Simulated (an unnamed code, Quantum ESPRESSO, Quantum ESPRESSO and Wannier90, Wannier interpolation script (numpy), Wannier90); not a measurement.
## Spin Hall response of SnSb

Aim: the intrinsic spin Hall conductivity of SnSb and its change with filling.

Method: PBE, plane waves, spinors with spin–orbit coupling; Wannier interpolation, in Quantum ESPRESSO and Wannier90.

## (1) The structure

Symmetry: P4/mmm, No. 123, tetragonal system. Conventional cell: a = 3.100 Å, b = 3.100 Å, c = 6.062 Å, α = 90.00°, β = 90.00°, γ = 90.00°. Sn has 2 Sb at 3.03 Å and 4 Sn at 3.10 Å nearest. Nearest to Sb lie 2 Sn at 3.03 Å and 4 Sb at 3.10 Å. Farther neighbours are not listed.

The cell is taken from the Materials Project. The cell comes from a database of computed structures and need not be a phase that has been made.

## (2) Self-consistent run

A spin Hall current needs spin–orbit coupling here, so the states are spinors from the start. The run fixes the density and the energy scale for the windows of the Wannier step.

Input file scf.in:

```
&control
  calculation = 'scf', prefix = 'w', outdir = './tmp', pseudo_dir = './pseudo'
/
&system
  ibrav = 0, nat = 2, ntyp = 2
  ecutwfc = 68
  occupations = 'smearing', smearing = 'fd', degauss = 0.003675
  nbnd = 39
  noncolin = .true., lspinorb = .true.
/
&electrons
  conv_thr = 1e-09, mixing_beta = 0.4, mixing_mode = 'plain', electron_maxstep = 100
/
CELL_PARAMETERS angstrom
 3.09984644 0.00000000 0.00000000
 0.00000000 3.09984644 0.00000000
 0.00000000 0.00000000 6.06215699
ATOMIC_SPECIES
 Sn 1.0 Sn.upf
 Sb 1.0 Sb.upf
ATOMIC_POSITIONS crystal
 Sn 0.00000000 0.00000000 0.00000000
 Sb 0.00000000 0.00000000 0.50000000
K_POINTS automatic
 7 7 4 0 0 0
```

The run is started by

```
$ OMP_NUM_THREADS=1 mpirun -n 4 pw.x -nk 4 -in scf.in > scf.out
```

Output:

```text
[excerpt: banner, timings and solver notes left out]
Program PWSCF v.7.5 starts
     bravais-lattice index     =            0
     lattice parameter (alat)  =       5.8579  a.u.
     unit-cell volume          =     393.1010 (a.u.)^3
     number of atoms/cell      =            2
     number of atomic types    =            2
     number of electrons       =        29.00
     number of Kohn-Sham states=           39
     kinetic-energy cutoff     =      68.0000  Ry
     charge density cutoff     =     272.0000  Ry
     scf convergence threshold =      1.0E-09
     mixing beta               =       0.4000
     number of iterations used =            8  plain     mixing
     Exchange-correlation= PBE
                           (   1   4   3   4   0   0   0)
     Non magnetic calculation with spin-orbit
     celldm(1)=   5.857861  celldm(2)=   0.000000  celldm(3)=   0.000000
     celldm(4)=   0.000000  celldm(5)=   0.000000  celldm(6)=   0.000000
     crystal axes: (cart. coord. in units of alat)
               a(1) = (   1.000000   0.000000   0.000000 )
               a(2) = (   0.000000   1.000000   0.000000 )
               a(3) = (   0.000000   0.000000   1.955631 )
     reciprocal axes: (cart. coord. in units 2 pi/alat)
               b(1) = (  1.000000  0.000000  0.000000 )
               b(2) = (  0.000000  1.000000  0.000000 )
               b(3) = (  0.000000  0.000000  0.511344 )
     PseudoPot. # 1 for Sn read from file:
     ./pseudo/Sn.upf
     Pseudo is Norm-conserving + core correction, Zval = 14.0
     Generated using ONCVPSP code by D. R. Hamann
     PseudoPot. # 2 for Sb read from file:
     ./pseudo/Sb.upf
     Pseudo is Norm-conserving + core correction, Zval = 15.0
     Generated using ONCVPSP code by D. R. Hamann
     atomic species   valence    mass     pseudopotential
     Sn               14.00     1.00000     Sn( 1.00)
     Sb               15.00     1.00000     Sb( 1.00)
     16 Sym. Ops., with inversion, found
   Cartesian axes
     site n.     atom                  positions (alat units)
         1        Sn     tau(   1) = (   0.0000000   0.0000000   0.0000000  )
         2        Sb     tau(   2) = (   0.0000000   0.0000000   0.9778157  )
     number of k points=    30  Fermi-Dirac smearing, width (Ry)=  0.0037
                       cart. coord. in units 2pi/alat
        k(    1) = (   0.0000000   0.0000000   0.0000000), wk =   0.0051020
        k(    2) = (   0.0000000   0.0000000   0.1278360), wk =   0.0102041
[... cut ...]
   -18.0558 -18.0558 -11.7007 -11.7007 -11.6808 -11.6808 -10.6956 -10.6956
   -10.6526 -10.6526 -10.5900 -10.5900   2.2977   2.2977   4.2638   4.2638
     7.0651   7.0651   8.3004   8.3004  10.4414  10.4414  11.5874  11.5874
    13.0192  13.0192  13.2644  13.2644  16.0490  16.0491  16.8044
          k = 0.4286 0.4286 0.0000 (  3717 PWs)   bands (ev):
   -19.3266 -19.3266 -19.3202 -19.3202 -18.1217 -18.1217 -18.0742 -18.0742
   -18.0385 -18.0385 -11.6944 -11.6944 -11.6804 -11.6804 -10.7153 -10.7153
   -10.6348 -10.6348 -10.5505 -10.5505   3.1416   3.1416   7.1886   7.1886
     7.2960   7.2960   7.7533   7.7533   8.9838   8.9838  10.1254  10.1254
    10.8121  10.8121  13.4278  13.4278  15.3699  15.3699  15.8049
          k = 0.4286 0.4286 0.1278 (  3712 PWs)   bands (ev):
   -19.3262 -19.3262 -19.3202 -19.3202 -18.1215 -18.1215 -18.0736 -18.0736
   -18.0384 -18.0384 -11.6953 -11.6953 -11.6805 -11.6805 -10.7156 -10.7156
   -10.6359 -10.6359 -10.5505 -10.5505   3.2758   3.2758   6.2222   6.2222
     7.4644   7.4644   7.9245   7.9245   9.4997   9.4997   9.9598   9.9598
    11.1929  11.1929  13.6308  13.6308  15.4382  15.4382  16.5715
          k = 0.4286 0.4286-0.2557 (  3700 PWs)   bands (ev):
   -19.3256 -19.3256 -19.3200 -19.3200 -18.1213 -18.1213 -18.0728 -18.0728
   -18.0383 -18.0383 -11.6962 -11.6962 -11.6806 -11.6806 -10.7159 -10.7159
   -10.6370 -10.6370 -10.5506 -10.5506   3.4503   3.4503   5.5812   5.5812
     7.7073   7.7073   8.1837   8.1837   9.1028   9.1028   9.5463   9.5463
    13.5379  13.5380  14.0058  14.0058  14.3399  14.3400  14.7082
     the Fermi energy is    10.3433 ev
!    total energy              =    -339.37906156 Ry
     estimated scf accuracy    <          5.5E-11 Ry
     smearing contrib. (-TS)   =      -0.00063358 Ry
     internal energy E=F+TS    =    -339.37842797 Ry
     The total energy is F=E-TS. E is the sum of the following terms:
     one-electron contribution =    -124.01962346 Ry
     hartree contribution      =      79.37280012 Ry
     xc contribution           =     -89.49324887 Ry
     ewald contribution        =    -205.23835576 Ry
     convergence has been achieved in   9 iterations
     XML data file, charge density, pseudopotentials, collected wavefunctions
     Called by init_run:
     Called by electrons:
     Called by c_bands:
     Called by *egterg:
     Called by h_psi:
                                        0.00s GPU  (     333 calls)
     General routines
     Parallel routines
=------------------------------------------------------------------------------=
   JOB DONE.
=------------------------------------------------------------------------------=
=------------------------------------------------------------------------------=
   JOB DONE.
=------------------------------------------------------------------------------=
```

Run time: 23 s. Hardware: 4 MPI ranks of Arm Neoverse V2, shared host.

Numbers from this step:

```yaml
fermi_energy: 10.34 eV
```

The run, held to time reversal, converged; its Fermi energy lies at 10.34 eV on this program's zero.

## (3) Reference path

A path that lies mostly off the mesh serves as the test of the interpolation.

Input file bands.in:

```
&control
  calculation = 'bands', prefix = 'w', outdir = './tmp', pseudo_dir = './pseudo', verbosity = 'low'
/
&system
  ibrav = 0, nat = 2, ntyp = 2
  ecutwfc = 68
  occupations = 'smearing', smearing = 'fd', degauss = 0.003675
  nbnd = 39
  noncolin = .true., lspinorb = .true.
/
&electrons
  conv_thr = 1e-09, mixing_beta = 0.4, mixing_mode = 'plain', electron_maxstep = 100, diago_full_acc = .true.
/
CELL_PARAMETERS angstrom
 3.09984644 0.00000000 0.00000000
 0.00000000 3.09984644 0.00000000
 0.00000000 0.00000000 6.06215699
ATOMIC_SPECIES
 Sn 1.0 Sn.upf
 Sb 1.0 Sb.upf
ATOMIC_POSITIONS crystal
 Sn 0.00000000 0.00000000 0.00000000
 Sb 0.00000000 0.00000000 0.50000000
K_POINTS crystal_b
6
 0.00000000 0.00000000 0.00000000 10
 0.00000000 0.50000000 0.00000000 10
 0.50000000 0.50000000 0.00000000 10
 0.00000000 0.00000000 0.00000000 10
 0.00000000 0.00000000 0.50000000 10
 0.00000000 0.50000000 0.50000000 10
```

The run is started by

```
$ OMP_NUM_THREADS=1 mpirun -n 4 pw.x -nk 4 -in bands.in > bands.out
```

Output:

```text
[excerpt: banner, timings and solver notes left out]
[banner, memory and clock lines left out]
     bravais-lattice index     =            0
     lattice parameter (alat)  =       5.8579  a.u.
     unit-cell volume          =     393.1010 (a.u.)^3
     number of atoms/cell      =            2
     number of atomic types    =            2
     number of electrons       =        29.00
     number of Kohn-Sham states=           39
     kinetic-energy cutoff     =      68.0000  Ry
     charge density cutoff     =     272.0000  Ry
     Exchange-correlation= PBE
[...]
16.2754  16.2754  16.4166  16.4166  16.6602  16.6602  18.7237
          k = 0.0000 0.5000 0.2557 (  3732 PWs)   bands (ev):
   -19.3524 -19.3524 -19.3170 -19.3170 -18.1331 -18.1331 -18.0879 -18.0879
   -18.0538 -18.0538 -11.7352 -11.7352 -11.6751 -11.6751 -10.7286 -10.7286
   -10.6509 -10.6509 -10.5901 -10.5901   1.3727   1.3727   3.3632   3.3632
     5.6329   5.6329   6.6699   6.6699  11.3841  11.3841  12.1526  12.1526
    16.1158  16.1158  16.3346  16.3346  16.6205  16.6205  18.8249
     XML data file, pseudopotentials, collected wavefunctions
                                        0.00s GPU  (     565 calls)
                                        0.00s GPU  (     565 calls)
```

Wall time 27 s (4 MPI ranks).

## (4) Non-self-consistent run

This interface needs every point of a uniform mesh, without symmetry, and many empty states for the outer window.

Input file nscf.in:

```
&control
  calculation = 'nscf', prefix = 'w', outdir = './tmp', pseudo_dir = './pseudo', verbosity = 'low'
/
&system
  ibrav = 0, nat = 2, ntyp = 2
  ecutwfc = 68
  occupations = 'smearing', smearing = 'fd', degauss = 0.003675
  nbnd = 46
  noncolin = .true., lspinorb = .true.
  nosym = .true., noinv = .true.
/
&electrons
  conv_thr = 1e-09, mixing_beta = 0.4, mixing_mode = 'plain', electron_maxstep = 100, diago_full_acc = .true.
/
CELL_PARAMETERS angstrom
 3.09984644 0.00000000 0.00000000
 0.00000000 3.09984644 0.00000000
 0.00000000 0.00000000 6.06215699
ATOMIC_SPECIES
 Sn 1.0 Sn.upf
 Sb 1.0 Sb.upf
ATOMIC_POSITIONS crystal
 Sn 0.00000000 0.00000000 0.00000000
 Sb 0.00000000 0.00000000 0.50000000
K_POINTS crystal
75
 0.0000000000 0.0000000000 0.0000000000 0.01333333
 0.0000000000 0.0000000000 0.3333333333 0.01333333
 0.0000000000 0.0000000000 0.6666666667 0.01333333
 ... (the rest of the uniform mesh)
```

The run is started by

```
$ OMP_NUM_THREADS=1 mpirun -n 4 pw.x -nk 4 -in nscf.in > nscf.out
```

Output:

```text
[excerpt: banner, timings and solver notes left out]
[banner, memory and clock lines left out]
     bravais-lattice index     =            0
     lattice parameter (alat)  =       5.8579  a.u.
     unit-cell volume          =     393.1010 (a.u.)^3
     number of atoms/cell      =            2
     number of atomic types    =            2
     number of electrons       =        29.00
     number of Kohn-Sham states=           46
     kinetic-energy cutoff     =      68.0000  Ry
     charge density cutoff     =     272.0000  Ry
[...]
-18.0794 -18.0794 -11.7154 -11.7154 -11.7013 -11.7013 -10.6975 -10.6975
   -10.6759 -10.6759 -10.6293 -10.6293  -0.0718  -0.0718   2.0732   2.0732
     8.4999   8.4999  10.5551  10.5551  11.1411  11.1411  12.4704  12.4704
    12.7416  12.7416  13.3914  13.3914  19.2258  19.2258  19.8182  19.8182
    21.4939  21.4939  22.8807  22.8807  23.2734  23.2734
     the Fermi energy is    10.2424 ev
     (compare with:    10.3433 eV, computed in scf)
     XML data file, pseudopotentials, collected wavefunctions
                                        0.00s GPU  (    1058 calls)
                                        0.00s GPU  (    1058 calls)
```

Wall time 66 s (4 MPI ranks).

## (5) The interface to Wannier90

Overlaps between neighbouring points give spreads and the position operator; the spin matrices serve the spin current.

Input file pw2wan.in:

```
&inputpp
  outdir = './tmp', prefix = 'w', seedname = 'w'
  write_mmn = .true., write_amn = .true., write_spn = .true., spn_formatted = .true.
/
```

The run is started by

```
$ OMP_NUM_THREADS=1 mpirun -n 4 pw2wannier90.x -in pw2wan.in > pw2wannier90.out
```

Output:

```text
[excerpt: banner, timings and solver notes left out]
[banner, memory and clock lines left out]
     Reading nscf_save data
     ./tmp/w.save/
     IMPORTANT: XC functional enforced from input :
     Exchange-correlation= PBE
                           (   1   4   3   4   0   0   0)
     Any further DFT definition will be discarded
     Please, verify this is what you really want
     Reading collected, re-writing distributed wavefunctions
      Spin CASE ( non-collinear )
  Wannier mode is: standalone
  -----------------
  *** Reading nnkp
  -----------------
[...]
0.000000    0.000000    0.000000  1  1  1    1.000000
[... cut ...]
  *** Compute  A projections
  Number of local k points =       75
  AMN calculated
  ---------------
  *** Compute  M
  ---------------
  Number of local k points =       75
  MMN calculated
  ------------------
  *** Compute  Spin
  ------------------
  Number of local k points =       75
  SPIN calculated
  *** Orbital terms are not computed
  *** SHC terms are not computed
  ----------------
  *** Write bands
  ----------------
  *** Plot info is not printed
  *** Parity info is not printed
  ------------
  *** Stop pp
  ------------
     Internal routines:
     Internal routines:
```

Wall time 13 s (4 MPI ranks); 50 s of CPU time.

## (6) Wannier90

The subspace is chosen for smoothness across the zone with the frozen states kept; with no localisation steps the functions are the projections of the trial orbitals on that subspace.

Input file w.win:

```
num_wann = 16
num_bands = 26
exclude_bands = 1-20
dis_win_max = 19.28
dis_froz_max = 13.29
dis_num_iter = 40
dis_conv_tol = 1e-7
dis_mix_ratio = 0.8
num_iter = 0
conv_tol = 1e-6
conv_window = 4
num_print_cycles = 50
guiding_centres = true
spinors = true
spn_formatted = true
write_u_matrices = true
begin projections
f=0.000000,0.000000,0.000000:s;p
f=0.000000,0.000000,0.500000:s;p
end projections
begin unit_cell_cart
ang
 3.09984644 0.00000000 0.00000000
 0.00000000 3.09984644 0.00000000
 0.00000000 0.00000000 6.06215699
end unit_cell_cart
begin atoms_frac
Sn 0.00000000 0.00000000 0.00000000
Sb 0.00000000 0.00000000 0.50000000
end atoms_frac
mp_grid = 5 5 3
begin kpoints
 0.0000000000 0.0000000000 0.0000000000
 0.0000000000 0.0000000000 0.3333333333
 0.0000000000 0.0000000000 0.6666666667
 ... (the rest of the uniform mesh)
end kpoints
```

The run is started by

```
$ OMP_NUM_THREADS=1 mpirun -n 4 wannier90.x w > wannier90.out
```

Output:

```text
[excerpt: banners, tables of k-points and intermediate centres left out]
                                    SYSTEM
                                    ------
                              Lattice Vectors (Ang)
                    a_1     3.099846   0.000000   0.000000
                    a_2     0.000000   3.099846   0.000000
                    a_3     0.000000   0.000000   6.062157
                   Unit Cell Volume:      58.25156  (Ang^3)
                        Reciprocal-Space Vectors (Ang^-1)
                    b_1     2.026934   0.000000   0.000000
                    b_2     0.000000   2.026934   0.000000
                    b_3     0.000000   0.000000   1.036460
 *----------------------------------------------------------------------------*
 |   Site       Fractional Coordinate          Cartesian Coordinate (Ang)     |
 +----------------------------------------------------------------------------+
 | sn   1   0.00000   0.00000   0.00000   |    0.00000   0.00000   0.00000    |
 | sb   1   0.00000   0.00000   0.50000   |    0.00000   0.00000   3.03108    |
 *----------------------------------------------------------------------------*
                                ------------
                                K-POINT GRID
                                ------------
             Grid size =  5 x  5 x  3      Total points =   75
 *---------------------------------- MAIN ------------------------------------*
 |  Number of Wannier Functions               :                16             |
 |  Number of Objective Wannier Functions     :                16             |
 |  Number of input Bloch states              :                26             |
[... cut ...]
                   ------------------------------------------
 +---------------------------------------------------------------------+<-- DIS
 |  Iter     Omega_I(i-1)      Omega_I(i)      Delta (frac.)    Time   |<-- DIS
 +---------------------------------------------------------------------+<-- DIS
[... further iterations ...]
             <<<      Delta < 1.000E-07  over  3 iterations     >>>
             <<< Disentanglement convergence criteria satisfied >>>
        Final Omega_I    28.31522065 (Ang^2)
 +----------------------------------------------------------------------------+
 Writing checkpoint file w.chk... done
 *------------------------------- WANNIERISE ---------------------------------*
[... further iterations ...]
 | Iter  Delta Spread     RMS Gradient      Spread (Ang^2)  |<-- CONV
 +--------------------------------------------------------------------+<-- CONV
 Initial State
      0     0.444E+02     0.0000000000       44.4324161177  <-- CONV
 Final State
  WF centre and spread    1  ( -0.000000, -0.000000, -0.000000 )     1.79082261
  WF centre and spread    2  (  0.000000, -0.000000,  0.000000 )     1.79082261
  WF centre and spread    3  ( -0.000000,  0.000000,  0.000000 )     2.85437016
  WF centre and spread    4  ( -0.000000,  0.000000,  0.000000 )     2.85437016
  WF centre and spread    5  ( -0.000000, -0.103328, -0.000000 )     4.19116881
  WF centre and spread    6  (  0.000000, -0.103328, -0.000000 )     4.19116880
  WF centre and spread    7  (  0.103328, -0.000000, -0.000000 )     4.19116882
  WF centre and spread    8  ( -0.103328, -0.000000,  0.000000 )     4.19116876
  WF centre and spread    9  (  0.000000,  0.000000,  3.031078 )     1.54342797
  WF centre and spread   10  ( -0.000000, -0.000000,  3.031078 )     1.54342797
  WF centre and spread   11  (  0.000000, -0.000000,  3.031078 )     2.51017400
  WF centre and spread   12  (  0.000000,  0.000000,  3.031079 )     2.51017400
  WF centre and spread   13  (  0.000000,  0.000000,  3.031078 )     2.56753786
  WF centre and spread   14  ( -0.000000, -0.000000,  3.031078 )     2.56753785
  WF centre and spread   15  ( -0.000000, -0.000000,  3.031078 )     2.56753786
  WF centre and spread   16  ( -0.000000, -0.000000,  3.031078 )     2.56753786
  Sum of centres and spreads ( -0.000000, -0.206656, 24.248628 )    44.43241610
         Spreads (Ang^2)       Omega I      =    28.315220646
        ================       Omega D      =     3.163974730
                               Omega OD     =    12.953220742
    Final Spread (Ang^2)       Omega Total  =    44.432416118
 Writing checkpoint file w.chk... done
 *---------------------------------------------------------------------------*
 |                               PLOTTING                                    |
 *---------------------------------------------------------------------------*
 All done: wannier90 exiting
```

Hardware: 4 MPI ranks.

Read from the output:

```
gauge-invariant spread : 28.32 Å²
diagonal spread        : 3.164 Å²
off-diagonal spread    : 12.95 Å²
total spread           : 44.43 Å²
```

(Part 1 of 2 ends here.)

[Logs and program files are shortened in this print: banners, set-up blocks, solver, clock and traceback lines can be left out without a mark of their own.]

[Logs are printed without paths, hosts, clocks, repeated set-up lines and the standing remarks that a program may print on its own settings, such as how far it seeks lower states.]

[Hosts, paths, dates, database ids (printed as entryN), source tags and the programs' standing remarks are cut or masked in the printed files.]

[Where a cell is said to come from a database of computed structures, the database is the Materials Project.]

[Lattice constants of own cells that a recipe calls measured were typed without a cited source.]
